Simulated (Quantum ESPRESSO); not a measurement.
# How volume moves the moments of MnB

Wanted: the trend of the moments of MnB with volume.

Calculated with Quantum ESPRESSO 7.5; PBE; plane waves with GBRV 1.5 PBE potentials, no spin-orbit coupling.

Report form: the programs' logs are mostly left out.

### 1. The structure

It takes space group Pnma (No. 62, orthorhombic). Conventional cell: a = 5.563 Å, b = 2.977 Å, c = 4.147 Å, α = 90.00°, β = 90.00°, γ = 90.00°. Mn has 7 B at 2.19 to 2.25 Å nearest. Nearest to B lie 2 B at 1.80 Å and 7 Mn at 2.19 to 2.25 Å. Farther neighbours are not listed.

The cell comes from the Crystallography Open Database.

### 2. Volume 0.92, ferro ++++

All lengths scale alike; the factor is that of the volume. Atoms keep their fractional places. Seeded atoms are those given a starting moment.

The input, pw.in:

```
&CONTROL
  calculation = 'scf'
  prefix = 'pwscf'
  outdir = './tmp'
  pseudo_dir = './pseudo'
  disk_io = 'nowf'
  tprnfor = .true.
  tstress = .true.
/
&SYSTEM
  ibrav = 0
  celldm(1) = 8
  nat = 8
  ntyp = 2
  ecutwfc = 40
  ecutrho = 280
  nbnd = 55
  occupations = 'smearing'
  smearing = 'fd'
  degauss = 0.00367493
  nspin = 2
  starting_magnetization(1) = 0.2333
  starting_magnetization(2) = 0
/
&ELECTRONS
  conv_thr = 1.6d-08
  electron_maxstep = 150
  mixing_beta = 0.3
/
ATOMIC_SPECIES
Mn     54.9380 mn_pbe_v1.5.uspp.F.UPF
B      10.8100 b_pbe_v1.4.uspp.F.UPF
CELL_PARAMETERS alat
   1.2780899621006    0.0000000000000    0.0000000000000
   0.0000000000000    0.6839039426862    0.0000000000000
   0.0000000000000    0.0000000000000    0.9527909834134
ATOMIC_POSITIONS crystal
Mn      0.1758800000    0.2500000000    0.1208300000
Mn      0.3241200000    0.7500000000    0.6208300000
Mn      0.6758800000    0.2500000000    0.3791700000
Mn      0.8241200000    0.7500000000    0.8791700000
B       0.0341000000    0.2500000000    0.6128000000
B       0.4659000000    0.7500000000    0.1128000000
B       0.5341000000    0.2500000000    0.8872000000
B       0.9659000000    0.7500000000    0.3872000000
K_POINTS automatic
6 10 8 0 0 0
```

Started as:

```sh
$ OMP_NUM_THREADS=1 mpirun -n 4 pw.x -nk 4 -in pw.in > pw.out
```

It took 2.3 min on 4 MPI ranks of Arm Neoverse V1, shared host; peak memory 0.74 GiB; 9.1 min of CPU time.

Spin moment in the atom's sphere by atom:

```csv
atom,spin moment in the atom's sphere (μB)
Mn1,1.72
Mn2,1.72
Mn3,1.72
Mn4,1.72
B5,-0.06
B6,-0.06
B7,-0.06
B8,-0.06
```

Numbers from this step:

- smearing term TS: 0.04062 eV
- pressure: 16.48 GPa
- magnetization: 7.053 μB
- absolute magnetization: 7.788 μB
- final state: ferromagnetic

### 3. Volume 0.92, antiferro +--+

Changes to pw.in since step 2:

```diff
@@ -13,6 +13,6 @@
   nat = 8
-  ntyp = 2
+  ntyp = 3
   ecutwfc = 40
   ecutrho = 280
-  nbnd = 55
+  nbnd = 48
   occupations = 'smearing'
@@ -22,3 +22,4 @@
   starting_magnetization(1) = 0.2333
-  starting_magnetization(2) = 0
+  starting_magnetization(2) = -0.2333
+  starting_magnetization(3) = 0
 /
@@ -30,3 +31,4 @@
 ATOMIC_SPECIES
-Mn     54.9380 mn_pbe_v1.5.uspp.F.UPF
+Mn1    54.9380 mn_pbe_v1.5.uspp.F.UPF
+Mn2    54.9380 mn_pbe_v1.5.uspp.F.UPF
 B      10.8100 b_pbe_v1.4.uspp.F.UPF
@@ -37,6 +39,6 @@
 ATOMIC_POSITIONS crystal
-Mn      0.1758800000    0.2500000000    0.1208300000
-Mn      0.3241200000    0.7500000000    0.6208300000
-Mn      0.6758800000    0.2500000000    0.3791700000
-Mn      0.8241200000    0.7500000000    0.8791700000
+Mn1     0.1758800000    0.2500000000    0.1208300000
+Mn2     0.3241200000    0.7500000000    0.6208300000
+Mn2     0.6758800000    0.2500000000    0.3791700000
+Mn1     0.8241200000    0.7500000000    0.8791700000
 B       0.0341000000    0.2500000000    0.6128000000
```

It took 3.8 min on 4 MPI ranks; peak memory 0.79 GiB; 15 min of CPU time.

Spin moment in the atom's sphere by atom:

```csv
atom,spin moment in the atom's sphere (μB)
Mn1,0.993
Mn2,-0.994
Mn3,-0.994
Mn4,0.993
B5,-0.005
B6,0.005
B7,0.005
B8,-0.005
```

This step gave:

* smearing term TS: 0.06340 eV
* pressure: 10.34 GPa
* magnetization: 0 μB
* absolute magnetization: 4.47 μB
* final state: antiferromagnetic

### 4. Volume 0.92, no spin polarisation

The input, pw.in:

```
&CONTROL
  calculation = 'scf'
  prefix = 'pwscf'
  outdir = './tmp'
  pseudo_dir = './pseudo'
  disk_io = 'nowf'
  tprnfor = .true.
  tstress = .true.
/
&SYSTEM
  ibrav = 0
  celldm(1) = 8
  nat = 8
  ntyp = 2
  ecutwfc = 40
  ecutrho = 280
  nbnd = 48
  occupations = 'smearing'
  smearing = 'fd'
  degauss = 0.00367493
/
&ELECTRONS
  conv_thr = 1.6d-08
  electron_maxstep = 150
  mixing_beta = 0.3
/
ATOMIC_SPECIES
Mn     54.9380 mn_pbe_v1.5.uspp.F.UPF
B      10.8100 b_pbe_v1.4.uspp.F.UPF
CELL_PARAMETERS alat
   1.2780899621006    0.0000000000000    0.0000000000000
   0.0000000000000    0.6839039426862    0.0000000000000
   0.0000000000000    0.0000000000000    0.9527909834134
ATOMIC_POSITIONS crystal
Mn      0.1758800000    0.2500000000    0.1208300000
Mn      0.3241200000    0.7500000000    0.6208300000
Mn      0.6758800000    0.2500000000    0.3791700000
Mn      0.8241200000    0.7500000000    0.8791700000
B       0.0341000000    0.2500000000    0.6128000000
B       0.4659000000    0.7500000000    0.1128000000
B       0.5341000000    0.2500000000    0.8872000000
B       0.9659000000    0.7500000000    0.3872000000
K_POINTS automatic
6 10 8 0 0 0
```

It took 56 s on 4 MPI ranks; peak memory 0.5 GiB.

This step gave:

```yaml
smearing_term_ts: 0.08224 eV
pressure: 5.189 GPa
final_state: non-magnetic (no spin polarisation)
```

### 5. Volume 1.08, ferro ++++

Changes to pw.in since step 4:

```diff
@@ -16,3 +16,3 @@
   ecutrho = 280
-  nbnd = 48
+  nbnd = 55
   occupations = 'smearing'
@@ -20,2 +20,5 @@
   degauss = 0.00367493
+  nspin = 2
+  starting_magnetization(1) = 0.2333
+  starting_magnetization(2) = 0
 /
@@ -30,5 +33,5 @@
 CELL_PARAMETERS alat
-   1.2780899621006    0.0000000000000    0.0000000000000
-   0.0000000000000    0.6839039426862    0.0000000000000
-   0.0000000000000    0.0000000000000    0.9527909834134
+   1.3482592236092    0.0000000000000    0.0000000000000
+   0.0000000000000    0.7214514049340    0.0000000000000
+   0.0000000000000    0.0000000000000    1.0051007907514
 ATOMIC_POSITIONS crystal
```

Elapsed: 2.7 min, on 4 MPI ranks; peak memory 0.83 GiB; 11 min of CPU time.

Numbers from this step:

```yaml
smearing_term_ts: 0.02107 eV
pressure: -22.12 GPa
magnetization: 8.18 μB
absolute_magnetization: 9.391 μB
final_state: ferromagnetic
largest_moment: 2.070 μB
```

### 6. An input with a fault

One input was spoiled on purpose, to see how the program answers.

Changes to pw.in since step 5:

```diff
@@ -11,3 +11,2 @@
   ibrav = 0
-  celldm(1) = 8
   nat = 8
@@ -26,3 +25,3 @@
   conv_thr = 1.6d-08
-  electron_maxstep = 150
+  electron_maxstep = 100
   mixing_beta = 0.3
@@ -32,6 +31,6 @@
 B      10.8100 b_pbe_v1.4.uspp.F.UPF
-CELL_PARAMETERS alat
-   1.3482592236092    0.0000000000000    0.0000000000000
-   0.0000000000000    0.7214514049340    0.0000000000000
-   0.0000000000000    0.0000000000000    1.0051007907514
+CELL_PARAMETERS angstrom
+   5.5631820000    0.0000000000    0.0000000000
+   0.0000000000    2.9768500000    0.0000000000
+   0.0000000000    0.0000000000    4.1472430000
 ATOMIC_POSITIONS crystal
@@ -47 +46,3 @@
 6 10 8 0 0 0
+HUBBARD {ortho-atomic}
+U Mn-6f 5.0
```

Elapsed: 0.61 s, on 4 MPI ranks; peak memory 0.05 GiB.

The program refused the input before any cycle.

The program's message: “determine_hubbard_occ (1): Mismatch between the requested and available manifolds”

The fault put into the input: a U on a shell that the file lacks.

### 7. Trends

The runs not shown differ from these in the moved quantity alone.

States, by row:

```csv
volume,ferro ++++,antiferro +--+,no spin polarisation
0.92,ferromagnetic,antiferromagnetic,non-magnetic
0.96,ferromagnetic,antiferromagnetic,non-magnetic
1,ferromagnetic,antiferromagnetic,non-magnetic
1.04,ferromagnetic,antiferromagnetic,non-magnetic
1.08,ferromagnetic,antiferromagnetic,non-magnetic
```

Table of largest site moment by volume:

```csv
volume (factor),ferro ++++ (μB),antiferro +--+ (μB)
0.9200,1.72,0.994
0.9600,1.83,1.19
1.0000,1.92,1.38
1.0400,2.00,1.57
1.0800,2.07,1.76
```

Table of energy less that of the parallel start by volume; values in meV a seeded atom:

```csv
volume (factor),antiferro +--+,no spin polarisation
0.9200,138,157
0.9600,162,207
1.0000,182,256
1.0400,196,306
1.0800,204,354
```

Energy over the lowest against volume; values in meV an atom:

```csv
volume (factor),ferro ++++,antiferro +--+,no spin polarisation
0.9200,21.4,90.4,99.9
0.9600,0,81.2,103
1.0000,3.53,94.6,132
1.0400,27.4,125,180
1.0800,67.7,170,245
```

### 8. Outcome

- moment, parallel start: 1.72 to 2.07 μB
- states met from these starts: antiferromagnetic and ferromagnetic

What this shows: The moment of the parallel start goes from 1.72 μB at 0.92 to 2.07 μB at 1.08. The net moment of the cell goes from 7.05 to 8.18 μB. The radius of the spheres follows the nearest distance, so part of the change of the site moments is the spheres'. The largest moment of the start antiferro +--+ lies between 0.994 and 1.76 μB. The start antiferro +--+ lies over the parallel one at every finished point, by 138 to 204 meV a seeded atom.

[Logs and program files are shortened in this print: banners, set-up blocks, solver, clock and traceback lines can be left out without a mark of their own.]

[Logs are printed without paths, hosts, clocks, repeated set-up lines and the standing remarks that a program may print on its own settings, such as how far it seeks lower states.]

[Hosts, paths, dates, database ids (printed as entryN), source tags and the programs' standing remarks are cut or masked in the printed files.]

[Where a cell is said to come from a database of computed structures, the database is the Materials Project.]
